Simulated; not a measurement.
# The gap of BeTe (F-43m): a ladder of methods and an error budget, part 2 of 2

Aim: a best estimate of the quasiparticle gap of BeTe (F-43m), with each correction and its cost laid out.

Density functionals, hybrids, G0W0, plane waves, PAW. Known limits of the many-body steps: not at the basis limit; no spin-orbit coupling; coarse k mesh.

So far. Step 12 (G0W0, 6×6×6 mesh, 291 empty bands, screening to 200 eV …): Against the run with 6×6×6 mesh, 135 empty bands, screening to 120 eV, PAW set soft_1 files, the gap moves by +0.09 eV. Step 13 (G0W0@PBE, 4×4×4 mesh, 135 empty bands, screening to 120 …): Against the run with 6×6×6 mesh, 135 empty bands, screening to 120 eV, PAW set soft_1 files, the gap moves by −0.03 eV.

In doubt: masses and optical values from hybrid runs of this build are listed as unsure (steps 14, 17), which bears on the screening that GW takes from such a start.

### 14. G0W0@HSE06, 6×6×6 mesh, 135 empty bands, screening to 120 eV, PAW set soft_1 files

One-shot GW remembers its start. Another functional's orbitals and levels show by how much.

This step: G0W0 on HSE06, plane waves, PAW; PAW set soft_1.

The input, input.yaml:

```yaml
crystal:
  lattice:
    - [0.0, 2.8314587876, 2.8314587876]
    - [2.8314587876, 0.0, 2.8314587876]
    - [2.8314587876, 2.8314587876, 0.0]
  atoms:
    - { symbol: Be, position: [0.0, 0.0, 0.0] }
    - { symbol: Te, position: [0.75, 0.75, 0.75] }
kpoints:
  mp_grid: { grid: [6, 6, 6] }
hamiltonian:
  xc: hse06
  pseudopotentials: { kind: paw, paw: { folder: soft_1 } }
scf:
  occupations: { method: fixed }
gw:
  n_empty_bands: 135
  ecut_chi: 120
  qp_bands: [v2, c2]
  qp_kpoints: band_edges
  screening: { model: contour_deformation }
```

Started as:

```bash
dft run input.yaml --threads 3 --pin off --max-ram 92160MiB --backend cuda --events-out ev --progress --plain --runs-dir out --devices 1 --max-vram 13GiB
```

Elapsed: 39 s, on 1 × NVIDIA H100 80GB HBM3 (shared by 6 runs) with 3 threads of AMD EPYC 7R13 (Zen 3), shared host; peak memory 1.3 GiB.

Numbers from this step:

| Property | Result |
| --- | --- |
| bands summed | 144 |
| RPA ε∞ on this mesh (eigenvalues) | 6.008, 6.008, 6.008 |
| plane waves in the screening matrix | 137 |
| G0W0 gap on the mesh | 3.113 eV |
| k of the valence top | 0, 0, 0 |
| k of the conduction bottom | 0, -0.5, -0.5 |
| starting gap on the mesh | 2.701 eV |
| least direct G0W0 gap on the computed points | 5.022 eV |

Against the run with 6×6×6 mesh, 135 empty bands, screening to 120 eV, PAW set soft_1 files on PBE, the gap moves by +0.28 eV, while the start moved by +0.68 eV.

### 15. G0W0@PBE, 6×6×6 mesh, 135 empty bands, screening to 120 eV, plasmon pole, PAW set soft_1 files

A plasmon pole stands in for the full frequency dependence of the screening; this run shows what that costs in accuracy.

This step: G0W0 on PBE, plane waves, PAW; PAW set soft_1.

input.yaml: that of step 14 with these lines changed.

```diff
@@ -11,3 +11,3 @@
 hamiltonian:
-  xc: hse06
+  xc: pbe
   pseudopotentials: { kind: paw, paw: { folder: soft_1 } }
@@ -20,2 +20,2 @@
   qp_kpoints: band_edges
-  screening: { model: contour_deformation }
+  screening: { model: godby_needs }
```

Run time: 18 s. Hardware: 1 × NVIDIA H100 80GB HBM3 (shared by 6 runs) with 3 threads; peak memory 1.2 GiB.

This step gave:

```yaml
bands_summed: 144
plasmon_pole_fit_frequency: 23.38 eV
rpa_eps_infinity_on_this_mesh_eigenvalues: 7.335, 7.335, 7.335
plane_waves_in_the_screening_matrix: 137
g0w0_gap_on_the_mesh: 2.804 eV
k_of_the_valence_top: 0, 0, 0
k_of_the_conduction_bottom: 0, -0.5, -0.5
starting_gap_on_the_mesh: 2.025 eV
least_direct_g0w0_gap_on_the_computed_points: 4.653 eV
```

Against the run with 6×6×6 mesh, 135 empty bands, screening to 120 eV, PAW set soft_1 files, the gap moves by −0.02 eV.

### 16. G0W0@PBE, 6×6×6 mesh, 135 empty bands, screening to 120 eV, hard PAW files

Other atomic data (hard PAW) test the pseudisation: the cutoff goes from 420 to 960 eV and the valence electrons from 18 to 20, which opens shells that were frozen.

This step: G0W0 on PBE, plane waves, PAW.

input.yaml, the sections that differ from step 15:

```yaml
hamiltonian:
  xc: pbe
  pseudopotentials: { kind: paw, source: dft }
gw:
  n_empty_bands: 135
  ecut_chi: 120
  qp_bands: [v2, c2]
  qp_kpoints: band_edges
  screening: { model: contour_deformation }
# crystal, kpoints, scf: as in step 15
```

Wall time 19 s (1 × NVIDIA H100 80GB HBM3 (shared by 6 runs) with 3 threads); peak memory 1.3 GiB; 17 s of CPU time.

This step gave:

```yaml
bands_summed: 145
rpa_eps_infinity_on_this_mesh_eigenvalues: 7.344, 7.344, 7.344
plane_waves_in_the_screening_matrix: 137
g0w0_gap_on_the_mesh: 2.837 eV
k_of_the_valence_top: 0, 0, 0
k_of_the_conduction_bottom: 0, -0.5, -0.5
starting_gap_on_the_mesh: 2.025 eV
least_direct_g0w0_gap_on_the_computed_points: 4.679 eV
```

Against the run with 6×6×6 mesh, 135 empty bands, screening to 120 eV, PAW set soft_1 files, the gap moves by +0.008 eV.

### 17. G0W0@PBE0, 6×6×6 mesh, 135 empty bands, screening to 120 eV, PAW set soft_1 files

This step: G0W0 on PBE0, plane waves, PAW; PAW set soft_1.

input.yaml: that of step 16 with these lines changed.

```diff
@@ -11,4 +11,4 @@
 hamiltonian:
-  xc: pbe
-  pseudopotentials: { kind: paw, source: dft }
+  xc: pbe0
+  pseudopotentials: { kind: paw, paw: { folder: soft_1 } }
 scf:
```

Run time: 43 s. Hardware: 1 × NVIDIA H100 80GB HBM3 (shared by 6 runs) with 3 threads; peak memory 1.3 GiB; 41 s of CPU time.

Numbers from this step:

```yaml
bands_summed: 144
rpa_eps_infinity_on_this_mesh_eigenvalues: 5.458, 5.458, 5.458
plane_waves_in_the_screening_matrix: 137
g0w0_gap_on_the_mesh: 3.278 eV
k_of_the_valence_top: 0, 0, 0
k_of_the_conduction_bottom: 0, -0.5, -0.5
starting_gap_on_the_mesh: 3.353 eV
least_direct_g0w0_gap_on_the_computed_points: 5.208 eV
```

Against the run with 6×6×6 mesh, 135 empty bands, screening to 120 eV, PAW set soft_1 files on HSE06, the gap moves by +0.17 eV, while the start moved by +0.65 eV.

### 18. The ladder

Times are wall times on 1 × NVIDIA H100 80GB HBM3 (shared by 6 runs) with 3 threads of AMD EPYC 7R13 (Zen 3), shared host, good to a factor of about two. G0W0 rows are gaps on the mesh, lowered by the amount that the mesh misses the start's edges, a rough step that assumes the same correction there.

```
                                   level  gap (eV)  least direct gap (eV)   time
                                     PBE      2.03                   3.64  6.4 s
                                     LDA      1.92                   3.57   10 s
                                 PBE+SOC      1.74                   3.31   11 s
                                  r2SCAN      2.39                   4.04  7.9 s
                                   HSE06      2.72                   4.49   17 s
                                    PBE0      3.39                   5.19   17 s
                                DDH-PBE0      2.75                   4.46   25 s
               G0W0@PBE (47 empty bands)      2.60                      -   14 s
              G0W0@PBE (135 empty bands)      2.83                      -   16 s
              G0W0@PBE (291 empty bands)      2.91                      -   35 s
       G0W0@PBE (135 empty bands, 4×4×4)      2.79                      -   12 s
            G0W0@HSE06 (135 empty bands)      3.11                      -   39 s
G0W0@PBE (135 empty bands, plasmon pole)      2.80                      -   18 s
    G0W0@PBE (135 empty bands, hard PAW)      2.84                      -   19 s
             G0W0@PBE0 (135 empty bands)      3.28                      -   43 s
```

### 19. Adding up the best estimate

```
                                                                   term      eV  running total (eV)
                                             G0W0 on the mesh, top rung   2.914               2.914
to the limit, by a line in one over the bands through the two top rungs  +0.079               2.992
                                            spin-orbit change, from PBE  −0.290               2.702
```

Changes that are not added in, each against a run with equal bands and cutoff:

```
                                                 change     eV
the coarser 4×4×4 mesh (change of the correction alone)  −0.03
                                            start HSE06  +0.28
                plasmon pole in place of full frequency  −0.02
                                         hard PAW files  +0.01
                                             start PBE0  +0.45
```

### 20. What came out

```json
{
  "PBE gap": "2.03 eV, indirect",
  "HSE06": "2.72 eV",
  "PBE0": "3.39 eV",
  "DDH-PBE0": "2.75 eV",
  "G0W0, top rung on the mesh": "2.91 eV",
  "best estimate, G0W0@PBE with spin-orbit change": "2.70 eV",
  "GW settings of the top rung": "6×6×6 mesh, 291 empty bands, screening to 200 eV, PAW set soft_1 files",
  "known limits": "one-shot GW, static lattice"
}
```

**Reading.** The best estimate for G0W0@PBE is 2.70 eV, indirect by PBE+SOC, against 1.74 eV at the start (both with spin-orbit coupling). The pair of rungs below gives a limit −0.02 eV away. Of the changes left open the largest, +0.45 eV, comes from starting at PBE0. Among the functionals DDH-PBE0 comes nearest: −0.24 eV from the estimate without its spin-orbit term (2.99 eV). HSE06 is about as near. That ranking leans on the start chosen for G0W0. The RPA ε∞ on the GW mesh averages 7.3 against 7.4 from perturbation theory, which takes a denser mesh of its own and holds the xc response as well. All runs took 5.2 min, 63 % of it in G0W0. Against experiment, by the best estimate: the gap of 2.70 eV lies −0.10 eV from the measured 2.8 eV (indirect, quoted 1997); the gap of 2.70 eV lies +0.002 eV from the measured 2.7 eV (indirect, quoted 1997). The calculation has static nuclei and no excitons; a measured gap holds zero-point and thermal motion, which mostly lowers it.

[Paths, hosts, dates, memory and timing lines, banners, echoed tables and standing remarks are left out of the program output.]

[Logs are printed without paths, hosts, clocks, repeated set-up lines and the standing remarks that a program may print on its own settings, such as how far it seeks lower states.]

[Runs of the session that timed out or met a known fault of the program may be left out.]

[Cells called generated may have been cut or substituted from an entry of the Crystallography Open Database or the Materials Project.]

[Hosts, paths, dates, database ids (printed as entryN), source tags and the programs' standing remarks are cut or masked in the printed files.]
